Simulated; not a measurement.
# Phonon transport in TlCl (Pm-3m), part 2 of 2

Aim: the lattice thermal conductivity of TlCl against temperature, and which phonons carry it.

DFT PBE, scalar-relativistic, plane waves, PAW.

So far. Step 2 (A first coarse run): The start is under 1.3 GPa at this level and looks like an insulator or semiconductor on this mesh. Step 4 (Tight relaxation): The residual pressure is 2.0e-4 GPa, small enough for phonons. The relaxed cell has a = 3.900 Å (conventional setting).

The database entry behind the starting cell differs from later determinations by our own check (0.1 to 0.3 % short, probably kX units), so it need not match the best structure at ambient conditions.

**5. A first look at the harmonic spectrum**

Third-order constants cost many supercell runs, so a linear-response run first checks that the crystal is harmonically stable.

Contents of input.yaml:

```yaml
crystal:
  lattice:
    - [3.8997994455, 0.0, 0.0]
    - [0.0, 3.8997994455, 0.0]
    - [0.0, 0.0, 3.8997994455]
  atoms:
    - { symbol: Tl, position: [0.0, 0.0, 0.0] }
    - { symbol: Cl, position: [0.5, 0.5, 0.5] }
kpoints:
  mp_grid: { grid: [6, 6, 6] }
hamiltonian:
  xc: pbe
scf:
  occupations: { method: fixed }
output:
  eigenvalues: true
phonons:
  method: dfpt
  dielectric: true
  rigid_motions: translations
  qmesh: [3, 3, 3]
  temperatures: { t_max: 1000, t_step: 50 }
  qpath:
    path:
      - [[0.0, 0.0, 0.0], [0.0, 0.5, 0.0], [0.5, 0.5, 0.0], [0.0, 0.0, 0.0], [0.5, 0.5, 0.5], [0.0, 0.5, 0.0]]
      - [[0.5, 0.5, 0.5], [0.5, 0.5, 0.0]]
    npoints: 10
```

The run is started by

```
$ dft run input.yaml --threads 8 --pin off --max-ram 30720MiB --backend cpu --events-out ev --progress --plain --runs-dir out
```

Numbers of over 12 decimals in the logs are rounded to 6 here.

What it wrote:

```text
[...]
Crystal: 2 atoms, lattice volume = 59.310 Å³
Basis set: ecut = 420 eV, 1189 PW (Γ), exchange–correlation on 54×54×54 points (8 copies of the dense FFT grid, shifted against one another)
Bands: 14, of which v1, the nominal top of the filled ones, is band 10 counted from 1 (9 counted from 0)
Symmetry: 48 space group operations
k-points: 40 of 216 (irreducible under 8 space group operations, time reversal used)
[...]
SCF iter   1: F=—  HF=-12525.610516 eV  |F-HF|=—  |Δ(HF+E_count)|=         —  Δρ=5.34e-4  dr2=2.11e-4  ethr=1.77e-3  ⟨swp⟩=4.0  Hψ=2506  notcnv=0  defer=50
[...]
SCF iter  10: F=-12525.609610 eV  HF=-12525.609610 eV  |F-HF|=2.73e-11  |Δ(HF+E_count)|=   1.71e-8  Δρ=1.62e-7  dr2=3.07e-11  ethr=1.00e-12  ⟨swp⟩=6.0  Hψ=3412  notcnv=0
SCF 1 converged in 10 iterations: F = -12525.609610 eV  dr2 = 3.07e-11
[...]
DFPT response loops at Γ: preconditioner auto → none (the input reference at scf.mixing.eps_inf says where Resta's filter doesn't serve); β = 0.50; Broyden in place of MSR1
── the response to a field inside a basis, on 6×6×6 k-points: an SCF that follows is theirs, and a resumed run solves both again ──
Bands: 11, of which v1, the nominal top of the filled ones, is band 10 counted from 1 (9 counted from 0)
k-points: 10 of 216
[...]
Eigensolver: Dense (10 Hₖ)
SCF iter   1: F=—  HF=-12525.608693 eV  |F-HF|=—  |Δ(HF+E_count)|=         —  Δρ=7.56e-5  dr2=7.07e-7  ethr=1.00e-1
[...]
SCF iter   3: F=-12525.608694 eV  HF=-12525.608694 eV  |F-HF|=4.01e-9  |Δ(HF+E_count)|=   2.00e-7  Δρ=1.24e-5  dr2=3.80e-8  ethr=7.07e-10
SCF 1 converged in 3 iterations: F = -12525.608694 eV  dr2 = 3.80e-8
[...]
WARN: field response: ε∞ stands inside a basis, on 6×6×6 points; the force constants stand on the 6×6×6 k-mesh, whose period is 11.29 times the interband length at k = (0.0000, 0.0000, -0.5000), direct gap 2.197 eV, under 14: take them and everything formed from them as unconverged, and compare with a denser kpoints.mp_grid
NSCF: frozen V_eff on 20 k-points
[...]
DFPT response loops at q = (0, 0, 0.333333) (fractional): preconditioner auto → Resta (q_TF=auto, 2.276 Å⁻¹)  ε∞=5.2 (no band partly filled); β = 1.00, the filter's whole step (`scf.mixing.beta` (0.50) is not read by the response loops at its default; to damp them type it under 1.00, their step now; it binds the ground state too); Broyden in place of MSR1
[...]
SCF converged after 10 iterations
Free energy (F): -12525.609610 eV
[...]
Internal energy: -12525.609610 eV  (E = F + TS)
E sigma→0 (E₀):  -12525.609610 eV
Fermi energy:    4.535212 eV
[...]
--- Band table (eV; the first three rows and the last of 40) ---
  k-point 0: bands = [... 6 lower, 0.1008, 3.2340, 3.2340, 3.2340, 12.1620, 12.1620, 12.1620, 12.4514]
  k-point 1: bands = [... 6 lower, -0.0843, 3.3252, 3.3252, 3.4155, 10.1143, 11.8911, 11.8911, 12.6234]
  k-point 2: bands = [... 6 lower, -0.4404, 3.5176, 3.5176, 3.9828, 7.8947, 11.3451, 11.3451, 13.0844]
  k-point 39: bands = [... 6 lower, 2.3267, 2.7627, 2.7627, 2.7627, 7.2526, 7.2526, 7.2526, 17.0998]
--- Phonons (Γ-DFPT): 2 representative perturbations + reference, on 40 of 216 k-points (Σ response iterations 6) ---
  k mesh reduced under 8 symmetry operations, with k and −k counted as one. Each operation leaves every solved perturbation unchanged. A smaller set is not considered because the run solves the response to a homogeneous field
  ASR residual: 1.758e-4 → 0.000e0 eV/Å²; symmetrization residual: 7.649e-6 eV/Å²
  ASR residual per site (eV/Å²): 2.76e-5 1.76e-4
  Γ frequencies (cm⁻¹): 0.00 0.00 0.00 18.29 18.29 18.29
  ε∞ (high-frequency dielectric tensor):
        5.047885     0.000000     0.000000
        0.000000     5.047885     0.000000
        0.000000     0.000000     5.047885
  ε⁰ (static dielectric tensor: ions relaxed, cell fixed):
      328.471074     0.000000     0.000000
        0.000000   328.471074    -0.000000
        0.000000    -0.000000   328.471074
  ε⁰ − ε∞ (ionic part):
      323.423190     0.000000     0.000000
        0.000000   323.423190    -0.000000
        0.000000    -0.000000   323.423190
  softest optical mode at Γ: 18.29 cm⁻¹; the repairs (sum rule, projections) moved no ω² at Γ by more than (1.30 cm⁻¹)²
  Born effective charges Z* (e; rows j = field, columns β = displacement):
    site 0:
         1.98514    0.00000    0.00000
         0.00000    1.98514    0.00000
         0.00000   -0.00000    1.98514
    site 1:
        -1.98514   -0.00000    0.00000
        -0.00000   -1.98514    0.00000
         0.00000    0.00000   -1.98514
  Z* charge neutrality: 4.026e-3 e pre-enforcement
  solved inside a basis spanned on kpoints, on 6×6×6 k-points, its susceptibility summed on 10×10×10: ε∞ is read to err by 1.8e-2, Z* by 1.7e-2 e (field_mesh: kpoints solves on kpoints); Z* is corrected for what the basis lacks
  optical modes at Γ without the LO–TO term, one row a degenerate level:
      ω (cm⁻¹)  modes    IR ((D/Å)²/amu)
         18.29      3             9.0285
  optical modes at Γ + LO–TO along q̂ = [1.0000, 0.0000, 0.0000]:
      ω (cm⁻¹)  modes    IR ((D/Å)²/amu)
         18.29      2             6.0190
        147.56      1             3.0095
  optical modes at Γ + LO–TO along q̂ = [0.0000, 1.0000, 0.0000]:
      ω (cm⁻¹)  modes    IR ((D/Å)²/amu)
         18.29      2             6.0190
        147.56      1             3.0095
  optical modes at Γ + LO–TO along q̂ = [0.0000, 0.0000, 1.0000]:
      ω (cm⁻¹)  modes    IR ((D/Å)²/amu)
         18.29      2             6.0190
        147.56      1             3.0095
--- Phonons (arbitrary-q DFPT): 4 irreducible q on the 3×3×3 mesh ---
  q = [0.0000, 0.0000, 0.0000] (star 1, of the zone-centre solve; hermiticity 4.11e-4, symmetrization 2.47e-11): -0.00 -0.00 0.00 18.29 18.29 18.29
  q = [0.0000, 0.0000, 0.3333] (star 6, 4 solved perturbations in 312 linear systems a pass and spin channel, the states on 96 of 216 k-point pairs; hermiticity 3.77e-6, symmetrization 9.62e-11): -4.58 -4.58 56.69 58.60 58.60 151.89
[...]
q = [0.3333, 0.3333, 0.3333] (star 8, 2 solved perturbations on 126 of 216 k-point pairs; hermiticity 6.65e-6, symmetrization 1.00e-11): 34.27 34.27 38.43 93.69 101.73 101.73
  sum rule: each row above includes the acoustic sum rule's correction from the zone centre's row sums; it moved no ω² by more than (1.16 cm⁻¹)²
  mesh force constants: q→R imaginary residual 0.00e0; ASR residual 1.758e-4 → 0.000e0 eV/Å²; symmetrization residual 8.882e-16 eV/Å²
  interpolated dispersion: 63 rows × 6 modes
  density of states and harmonic sums: on the 18×18×18 q-mesh, interpolated from the force constants of a 3×3×3 supercell (with the dipole–dipole term)
  largest difference from the sums on the solved wave vectors: F 2.45e-1 eV, S 3.03e-4 and C_V 5.85e-5 eV/K
  zero-point energy: 0.021595 eV/cell   skipped modes (ω ≤ 0): 83, of them read as no rigid motion or as one in doubt: 80 (3.205e-1 modes/cell left out, lowest -16.33 cm⁻¹)   left out of the sums: 5.35e-2 of the cell's modes: C_V's classical limit lies that fraction below 3 k_B per atom; for a crystal, a wire or a layer, F and S can be off by more, and a phonons.interpolated_qmesh denser along its periods is the remedy for the sampling
```

It took 17 s on 8 threads of Arm Neoverse V1, shared host; peak memory 0.64 GiB.

Numbers from this step:

```
gap on the k-mesh            : 2.197 eV
Γ frequencies                : 0, 0, 0, 18.29, 18.29, 18.29 cm⁻¹ (negative: imaginary)
lowest frequency on the path : -16.33 cm⁻¹
point group                  : m-3m
highest frequency            : 153.3 cm⁻¹
```

LO-TO term included. Phonon branches along the path, in cm⁻¹:

| point | branch 1 | branch 2 | branch 3 | branch 4 | branch 5 | branch 6 |
| --- | --- | --- | --- | --- | --- | --- |
| Γ | 0 | 0 | 0 | 18 | 18 | 148 |
| halfway | -1 | -1 | 46 | 49 | 49 | 150 |
| X | -6 | -6 | 65 | 67 | 67 | 153 |
| halfway | -12 | 30 | 54 | 57 | 75 | 119 |
| M | -16 | 40 | 40 | 44 | 76 | 76 |
| halfway | -9 | 30 | 48 | 53 | 62 | 136 |
| Γ | 0 | 0 | 0 | 18 | 18 | 148 |
| halfway | 28 | 28 | 40 | 82 | 82 | 111 |
| R | 40 | 40 | 40 | 122 | 122 | 122 |
| halfway | 27 | 28 | 46 | 67 | 98 | 110 |
| X | -6 | -6 | 65 | 67 | 67 | 153 |
| jump to R | 40 | 40 | 40 | 122 | 122 | 122 |
| halfway | 26 | 40 | 40 | 92 | 101 | 101 |
| M | -16 | 40 | 40 | 44 | 76 | 76 |

The phonon branches as a text plot (rows in cm⁻¹):

```
    150 |*********             ******                   **
    143 |         *           *      **                *
    136 |                    *
    129 |          *                   *              *
    122 |                  **                ****    *    *
    114 |                               *   **   **        *
    107 |           *     *                **    ****      **
    100 |                                **         *       **
     93 |            *   *               ***      *          *
     86 |             *                              *        *
     79 |           *****               *          *  *        **
     72 |         **     **                            **
     65 |      ****        ***         *            * ****    *
     58 |    **   **                                 * *       *
     51 |   **      **   ******      **              **         *
     44 |   *        ******   **       **         ***         ***
     37 |  *        *** *****  **   ***  **********       ****
     30 | **                 *  *   *   ***        **       *
     23 |**        *          **** * ***             *       *
     16 |         *             *****                 *
      8 |*                       * *                   *      *
      1 |****    *             ****                     *
     -6 |    *****           **                         **     *
    -13 |         ***********                                   *
         Γ      X      M          Γ            R        X|R     M
```

Tetrahedra on 18 18 18, mean over bins of 2 cm⁻¹. Table of phonon density of states by wavenumber; read off at these points:

| wavenumber (cm⁻¹) | phonon density of states (1/cm⁻¹/cell) |
| --- | --- |
| -17.0 | 2.0e-4 |
| -13.0 | 0.0175 |
| -7.0 | 0.0234 |
| -3.0 | 0.0210 |
| 1.0 | 0.0208 |
| 5.0 | 0.0298 |
| 11.0 | 0.0328 |
| 15.0 | 0.0382 |
| 19.0 | 0.0431 |
| 25.0 | 0.0504 |
| 29.0 | 0.0549 |
| 33.0 | 0.0600 |
| 39.0 | 0.0891 |
| 43.0 | 0.0798 |
| 47.0 | 0.0785 |
| 51.0 | 0.0603 |
| 57.0 | 0.0644 |
| 61.0 | 0.0774 |
| 65.0 | 0.0461 |
| 71.0 | 0.0385 |
| 75.0 | 0.0447 |
| 77.0 | 0.0451 |
| 79.0 | 0.0341 |
| 85.0 | 0.0262 |
| 89.0 | 0.0241 |
| 93.0 | 0.0216 |
| 97.0 | 0.0209 |
| 103.0 | 0.0289 |
| 107.0 | 0.0415 |
| 111.0 | 0.0274 |
| 117.0 | 0.02 |
| 121.0 | 0.0144 |
| 125.0 | 0.0129 |
| 131.0 | 0.0134 |
| 135.0 | 0.0140 |
| 139.0 | 0.0153 |
| 143.0 | 0.0174 |
| 147.0 | 0.0297 |
| 149.0 | 0.0166 |
| 153.0 | 7.8e-4 |

Lowest modes at the softest wavevector of the mesh; phase exp(i q.(R + tau)). Modes at q = (0.333, 0.000, 0.333), with each element's share of the kinetic energy (negative means imaginary):

| mode | frequency (cm⁻¹) | Tl % | Cl % |
| --- | --- | --- | --- |
| 1 | -12.8 | 100 | 0 |
| 2 | 35.9 | 100 | 0 |
| 3 | 47.8 | 99 | 1 |
| 4 | 52.7 | 0 | 100 |
| 5 | 70.5 | 0 | 100 |
| 6 | 115.3 | 1 | 99 |

Displacements in mode 1 (-12.8 cm⁻¹), the largest set to 1, in the home cell:
```
Tl1 0.00 1.00 0.00
Cl2 0.00 0.00 0.00
```

Displacements in mode 5 (70.5 cm⁻¹), the largest set to 1, in the home cell:
```
Tl1  0.00  0.00  0.00
Cl2 -1.00  0.00  1.00
```

Born charge (rows field, columns displacement) (e), principal values of the symmetric part by kind of site:

| atom | atoms with these values | low | middle | high | mean |
| --- | --- | --- | --- | --- | --- |
| Tl1 | 1 | 1.99 | 1.99 | 1.99 | 1.99 |
| Cl2 | 1 | -1.99 | -1.99 | -1.99 | -1.99 |

In full for Cl2:

```
-1.99  0.00  0.00
 0.00 -1.99  0.00
 0.00  0.00 -1.99
```

ε∞:

```
5.05 0.00 0.00
0.00 5.05 0.00
0.00 0.00 5.05
```

The lowest solved frequency is -12.8 cm⁻¹, so the cell is unstable here and gives no valid free energy.

**6. Results**

| Item | Value |
| --- | --- |
| lowest frequency at the solved wavevectors | -12.8 cm⁻¹ |
| conductivity | not obtained |

In words: No conductivity was obtained: the harmonic spectrum has imaginary modes, so lifetimes built on it are undefined. A phase that is stabilised by thermal motion needs phonons at temperature first. The softest solved mode is 13i cm⁻¹ at q = (0, 0.333, 0.333), and 1 of 4 solved wavevectors carry a mode beyond 8i cm⁻¹. The starting cell comes from a crystallographic database, so the instability may belong to the level of theory or to the 0 K harmonic picture and not to the crystal; this functional changes the volume by +5 % against that cell. The log warns that the k-mesh is coarse for the response calculation and asks for a check on a denser one.

[Logs are printed without paths, hosts, clocks, repeated set-up lines and the standing remarks that a program may print on its own settings, such as how far it seeks lower states.]

[Hosts, paths, dates, database ids (printed as entryN), source tags and the programs' standing remarks are cut or masked in the printed files.]

[A step with changed settings may run another functional than the one named; its input shows which.]
